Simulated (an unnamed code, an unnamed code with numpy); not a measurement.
# GaP: band edges, effective masses and transport

Wanted: the gap, valleys, effective masses and constant-relaxation-time transport of GaP.

Calculated with the unnamed code; DFT LDA, scalar-relativistic, plane waves, norm-conserving pseudopotentials.

Report form: the programs' logs are mostly left out.

## Step 1: The structure

The structure is cubic, space group F-43m (No. 216). The conventional cell has a = 5.451 Å, b = 5.451 Å, c = 5.451 Å, α = 90.00°, β = 90.00°, γ = 90.00°. Nearest to Ga lie 4 P at 2.36 Å. Nearest to P lie 4 Ga at 2.36 Å. Farther neighbours are not listed.

## Step 2: A first look on a coarse mesh

A coarse mesh with broad smearing shows cheaply whether there is a gap and how far the cell is from rest. The later settings follow from it.

File input.yaml:

```yaml
crystal:
  lattice:
    - [0.0, 2.72525, 2.72525]
    - [2.72525, 0.0, 2.72525]
    - [2.72525, 2.72525, 0.0]
  atoms:
    - { symbol: Ga, position: [0.0, 0.0, 0.0] }
    - { symbol: P, position: [0.75, 0.75, 0.75] }
kpoints:
  mp_grid: { grid: [6, 6, 6] }
hamiltonian:
  xc: lda
  pseudopotentials: { kind: nc }
scf:
  occupations: { method: gaussian, width: 0.1 }
output:
  forces: true
  stress: true
  eigenvalues: true
```

The run is started by

```
dft run input.yaml --threads 4 --pin off --max-ram 9216MiB --backend cpu --events-out ev --progress --plain --runs-dir out
```

Run time: 2.7 s. Hardware: 4 threads of Intel Xeon at 2.50GHz (Skylake/Cascade Lake), shared host; peak memory 0.37 GiB; 5.7 s of CPU time.

Numbers from this step:

```yaml
free_energy: -2268.0218 eV
pressure: -2.884 GPa
energy_per_atom: -1134.0109 eV
volume_per_atom: 20.24 Å³/atom
vbm_k: 0, 0, 0
cbm_k: 0, 0, -0.5
gap_on_the_ground_state_mesh: 1.498 eV
direct_gap_on_the_ground_state_mesh: 1.601 eV
```

The cell starts stretched (-2.9 GPa), and the mesh shows a gap of 1.50 eV.

## Step 3: Relaxation

Gaps and masses hang on the geometry, which is therefore relaxed at this level first.

input.yaml, the sections that differ from step 2:

```yaml
kpoints:
  mp_grid: { grid: [8, 8, 8] }
scf:
  occupations: { method: gaussian, width: 0.02 }
relax:
  adjacent_minimum: "off"
  f_tol: 0.005
  max_steps: 80
  cell: { stress_tol: 0.05 }
# crystal, hamiltonian, output: as in step 2
```

Run time: 23 s. Hardware: 4 threads; peak memory 0.45 GiB; 65 s of CPU time.

Relaxation path:

| step | energy less that of the first step (eV) | largest force component (eV/Å) | pressure (GPa) | volume (Å³) |
| --- | --- | --- | --- | --- |
| 1 | 0.0000 | 0.0000 | -2.90 | 40.48 |
| 2 | -0.0119 | 0.0000 | -0.91 | 39.51 |
| 3 | -0.0131 | 0.0000 | 0.05 | 39.08 |
| 4 | -0.0131 | 0.0000 | 0.00 | 39.10 |
| 5* | -0.0129 | 0.0000 | -0.02 | 39.10 |

Relaxation steps marked * repeat the geometry before them on a plane-wave basis chosen anew for their cell, so energy and pressure can jump there.

The run keeps the 24 symmetry operations that it works with, so distortions that break them were not tested.

| conventional cell, symmetrised | before | after | change |
| --- | --- | --- | --- |
| a (Å) | 5.451 | 5.388 | -1.1 % |
| b (Å) | 5.451 | 5.388 | -1.1 % |
| c (Å) | 5.451 | 5.388 | -1.1 % |
| volume (Å³/atom) | 20.24 | 19.55 | -3.4 % |

Final coordinates:

```cif
data_structure
_symmetry_space_group_name_H-M 'P 1'
_symmetry_Int_Tables_number 1
_cell_length_a 3.8099
_cell_length_b 3.8099
_cell_length_c 3.8099
_cell_angle_alpha 60.000
_cell_angle_beta 60.000
_cell_angle_gamma 60.000
_cell_volume 39.10
loop_
_atom_site_label
_atom_site_type_symbol
_atom_site_fract_x
_atom_site_fract_y
_atom_site_fract_z
_atom_site_occupancy
Ga1 Ga 0.00000 0.00000 0.00000 1
P2 P 0.75000 0.75000 0.75000 1
```

This step gave:

- free energy: -2268.0502 eV
- pressure: -0.01722 GPa
- energy per atom: -1134.0251 eV
- volume per atom: 19.55 Å³/atom
- CBM k: 0, -0.5, -0.5
- gap on the ground-state mesh: 1.438 eV
- direct gap on the ground-state mesh: 1.891 eV

The relaxation ends with a pressure of -0.02 GPa.

## Step 4: Tighter thresholds

The runs that follow take small differences, which need a base closer to rest than an ordinary relaxation gives.

input.yaml, the sections that differ from step 3:

```yaml
crystal:
  lattice:
    - [0.0, 2.693976568, 2.693976568]
    - [2.693976568, 0.0, 2.693976568]
    - [2.693976568, 2.693976568, 0.0]
  atoms:
    - { symbol: Ga, position: [0.0, 0.0, 0.0] }
    - { symbol: P, position: [0.75, 0.75, 0.75] }
scf:
  occupations: { method: fixed }
relax:
  adjacent_minimum: "off"
  f_tol: 0.001
  max_steps: 60
  cell: { stress_tol: 0.01 }
# kpoints, hamiltonian, output: as in step 3
```

The job ended after 13 s (4 threads; peak memory 0.45 GiB; 38 s of CPU time).

Little changed from the start: no atom moved by 0.005 Å and no cell edge by 0.1 %.

Numbers from this step:

| Item | Value |
| --- | --- |
| pressure | -0.005461 GPa |
| direct gap on the ground-state mesh | 1.892 eV |

## Step 5: Band mesh and path

A mesh of 16×16×16 points at fixed density shows where the extrema lie and feeds the interpolation.

File input.yaml:

```yaml
crystal:
  lattice:
    - [0.0, 2.6938592258, 2.6938592258]
    - [2.6938592258, 0.0, 2.6938592258]
    - [2.6938592258, 2.6938592258, 0.0]
  atoms:
    - { symbol: Ga, position: [0.0, 0.0, 0.0] }
    - { symbol: P, position: [0.75, 0.75, 0.75] }
kpoints:
  mp_grid: { grid: [8, 8, 8] }
  band_path:
    path:
      - [[0.0, 0.0, 0.0], [-0.5, -0.5, 0.0], [-0.375, -0.375, 0.25]]
      - [[-0.375, 0.0, 0.375], [0.0, 0.0, 0.0], [0.0, 0.0, 0.5], [-0.5, -0.25, 0.25], [-0.5, -0.5, 0.0]]
    npoints: 8
hamiltonian:
  xc: lda
  pseudopotentials: { kind: nc }
scf:
  occupations: { method: gaussian, width: 0.01 }
  n_extra_bands: 8
output:
  eigenvalues: true
  boltztrap: { nscf_kmesh: [16, 16, 16] }
checkpoint:
  read: start.run
  write: ck
  compress: false
  write_wavefunctions: false
  write_every: 100000
```

Wall time 16 s (4 threads); peak memory 0.47 GiB.

The electronic bands at the labelled points (eV, zero at the Fermi level of the run; v1 is the highest filled band, c1 the lowest empty one):

| point | v3 | v2 | v1 | c1 | c2 | c3 | c4 |
| --- | --- | --- | --- | --- | --- | --- | --- |
| Γ | -0.72 | -0.72 | -0.72 | 1.17 | 3.07 | 3.07 | 3.07 |
| halfway | -4.48 | -2.50 | -2.50 | 1.30 | 2.93 | 6.04 | 6.04 |
| X | -7.73 | -3.55 | -3.55 | 0.72 | 0.93 | 9.97 | 9.97 |
| halfway | -7.68 | -4.15 | -3.43 | 0.94 | 1.90 | 8.86 | 9.03 |
| U | -7.51 | -4.89 | -3.10 | 1.30 | 4.03 | 7.54 | 7.55 |
| jump to K | -7.51 | -4.89 | -3.10 | 1.30 | 4.03 | 7.54 | 7.55 |
| halfway | -5.09 | -3.32 | -1.42 | 2.57 | 4.19 | 4.23 | 5.10 |
| Γ | -0.72 | -0.72 | -0.72 | 1.17 | 3.07 | 3.07 | 3.07 |
| halfway | -4.73 | -1.42 | -1.42 | 1.39 | 3.96 | 3.96 | 5.64 |
| L | -7.63 | -1.90 | -1.90 | 0.89 | 3.91 | 3.91 | 7.41 |
| halfway | -7.39 | -4.09 | -2.77 | 2.72 | 3.44 | 5.75 | 7.17 |
| W | -7.51 | -4.50 | -4.36 | 3.89 | 4.20 | 5.29 | 5.35 |
| halfway | -7.63 | -4.06 | -4.00 | 1.89 | 2.11 | 7.80 | 7.90 |
| X | -7.73 | -3.55 | -3.55 | 0.72 | 0.93 | 9.97 | 9.97 |

The path shows an indirect gap of 1.39 eV (valence top at Γ, conduction bottom between Γ and X). The least direct gap is 1.89 eV.

## Step 6: Locating the extrema

An extremum need not lie on a mesh point. Small steps around each candidate give slope and curvature, and a Newton step moves towards the true extremum.

input.yaml, the sections that differ from step 5:

```yaml
kpoints:
  mp_grid: { grid: [8, 8, 8] }
output:
  eigenvalues: true
  eigenstates:
    kpoints:
      - [0.0, 0.4375, 0.4375]
      - [0.0, 0.464563294, 0.464563294]
      - [0.027063294, 0.4375, 0.464563294]
      - [0.027063294, 0.464563294, 0.4375]
      - [0.019136639, 0.456636639, 0.475773277]
      - [-0.019136639, 0.456636639, 0.4375]
      - [0.019136639, 0.475773277, 0.456636639]
      - [-0.019136639, 0.4375, 0.456636639]
      - [0.038273277, 0.456636639, 0.456636639]
      - [0.0, 0.418363361, 0.456636639]
      - [0.0, 0.410436706, 0.410436706]
      - [-0.027063294, 0.4375, 0.410436706]
      - [-0.027063294, 0.410436706, 0.4375]
      - [-0.019136639, 0.418363361, 0.399226723]
      - [0.019136639, 0.418363361, 0.4375]
      - [-0.019136639, 0.399226723, 0.418363361]
      - [0.019136639, 0.4375, 0.418363361]
      - [-0.038273277, 0.418363361, 0.418363361]
      - [0.0, 0.456636639, 0.418363361]
# crystal, hamiltonian, scf, checkpoint: as in step 5
```

It took 5.1 s on 4 threads; peak memory 0.42 GiB; 16 s of CPU time.

## Step 7: Locating the extrema

input.yaml, the sections that differ from step 6:

```yaml
output:
  eigenvalues: true
  eigenstates:
    kpoints:
      - [0.0, 0.430763136, 0.430763136]
      - [0.0, 0.439784234, 0.439784234]
      - [0.009021098, 0.430763136, 0.439784234]
      - [0.009021098, 0.439784234, 0.430763136]
      - [0.00637888, 0.437142016, 0.443520895]
      - [-0.00637888, 0.437142016, 0.430763136]
      - [0.00637888, 0.443520895, 0.437142016]
      - [-0.00637888, 0.430763136, 0.437142016]
      - [0.012757759, 0.437142016, 0.437142016]
      - [0.0, 0.424384257, 0.437142016]
      - [0.0, 0.421742038, 0.421742038]
      - [-0.009021098, 0.430763136, 0.421742038]
      - [-0.009021098, 0.421742038, 0.430763136]
      - [-0.00637888, 0.424384257, 0.418005377]
      - [0.00637888, 0.424384257, 0.430763136]
      - [-0.00637888, 0.418005377, 0.424384257]
      - [0.00637888, 0.430763136, 0.424384257]
      - [-0.012757759, 0.424384257, 0.424384257]
      - [0.0, 0.437142016, 0.424384257]
# crystal, kpoints, hamiltonian, scf, checkpoint: as in step 6
```

The job ended after 5 s (4 threads; peak memory 0.42 GiB).

## Step 8: Effective masses

The curvature is taken from levels at small steps around each extremum, in 13 directions and at two step lengths.

input.yaml, the sections that differ from step 7:

```yaml
output:
  eigenvalues: true
  eigenstates:
    kpoints:
      - [0.0, 0.429144818, 0.429144818]
      - [0.0, 0.432574746, 0.432574746]
      - [0.003429928, 0.429144818, 0.432574746]
      - [0.003429928, 0.432574746, 0.429144818]
      - [0.002425325, 0.431570144, 0.433995469]
      - [-0.002425325, 0.431570144, 0.429144818]
      - [0.002425325, 0.433995469, 0.431570144]
      - [-0.002425325, 0.429144818, 0.431570144]
      [... 204 more points cut here ...]
# crystal, kpoints, hamiltonian, scf, checkpoint: as in step 7
```

Elapsed: 19 s, on 4 threads; peak memory 0.55 GiB; 67 s of CPU time.

Numbers from this step:

```
gap                             : 1.389 eV
least direct gap at the extrema : 1.892 eV
```

Principal masses from central differences at 0.008 and 0.03 1/Å; none where several bands meet, where no mass tensor could be fitted or where the gap at the point is too small for a parabola. Band extrema:

| band | point | k1 | k2 | k3 | valleys in the zone | degeneracy | E - E_VBM (eV) | direct gap there (eV) | m1 (m_e) | m2 (m_e) | m3 (m_e) | DOS mass of one valley (m_e) | conductivity mass (m_e) | non-parabolicity (1/eV) |
| --- | --- | --- | --- | --- | --- | --- | --- | --- | --- | --- | --- | --- | --- | --- |
| conduction | Γ-X 0.86 | 0 | 0.4291 | 0.4291 | 6 | 1 | 1.389 | 4.129 | 0.221 | 0.221 | 1.1 | 0.378 | 0.302 | - |
| conduction | L | 0 | 0 | -0.5 | 4 | 1 | 1.61 | 2.79 | 0.131 | 0.131 | 1.82 | 0.316 | 0.19 | - |
| conduction | Γ | 0 | 0 | 0 | 1 | 1 | 1.892 | 1.892 | 0.115 | 0.115 | 0.115 | 0.115 | 0.115 | 0.8 |
| valence | Γ | 0 | 0 | 0 | 1 | 3 | 0 | 1.892 | - | - | - | - | - | - |

Cartesian directions of the cell. Directional masses, by row:

| band | point | branch from the edge | offset from the edge (eV) | m along 100 (m_e) | m along 010 (m_e) | m along 001 (m_e) | m along 110 (m_e) | m along 101 (m_e) | m along 011 (m_e) | m along 111 (m_e) |
| --- | --- | --- | --- | --- | --- | --- | --- | --- | --- | --- |
| conduction | Γ-X 0.86 | 1 | 0 | 1.11 | 0.221 | 0.221 | 0.368 | 0.368 | 0.222 | 0.302 |
| conduction | L | 1 | 0 | 0.19 | 0.19 | 0.19 | 0.345 | 0.131 | 0.131 | 0.147 |
| conduction | Γ | 1 | 0 | 0.115 | 0.115 | 0.115 | 0.115 | 0.115 | 0.115 | 0.115 |
| valence | Γ | 1 | 0 | 0.357 | 0.357 | 0.357 | 2.67 | 2.67 | 2.67 | 0.848 |
| valence | Γ | 2 | 0 | 0.357 | 0.357 | 0.357 | 0.357 | 0.357 | 0.357 | 0.848 |
| valence | Γ | 3 | 0 | 0.111 | 0.111 | 0.111 | 0.0876 | 0.0876 | 0.0876 | 0.0818 |

The band alignment (eV, zero at the valence-band maximum):

|  | energy (eV) |
| --- | --- |
| conduction Γ-X 0.86 | 1.39 |
| conduction L | 1.61 |
| conduction Γ | 1.89 |
| valence Γ | 0.00 |
| valence Γ | 0.00 |
| valence Γ | 0.00 |

The refined gap is 1.389 eV, 49 meV under the value on the ground-state mesh, which misses an extremum. The valence top is threefold here, which spin–orbit coupling would split.

## Step 9: Transport from the interpolated bands

Boltzmann transport with one relaxation time: doping only moves the chemical potential, and τ drops out of the Seebeck and Hall coefficients.

This step: DFT LDA, scalar-relativistic, plane waves, norm-conserving pseudopotentials (unnamed code with numpy post-processing).

This step gave:

```
hole density-of-states mass at 300 K     : 1.15 m_e, all valleys
electron density-of-states mass at 300 K : 1.25 m_e, all valleys; rough where light
gap used                                 : 1.389 eV
```

(Part 1 of 2 ends here.)

[Launcher and loader lines and one remark on files are left out of these logs.]

[Logs are printed without paths, hosts, clocks, repeated set-up lines and the standing remarks that a program may print on its own settings, such as how far it seeks lower states.]

[Hosts, paths, dates, database ids (printed as entryN), source tags and the programs' standing remarks are cut or masked in the printed files.]
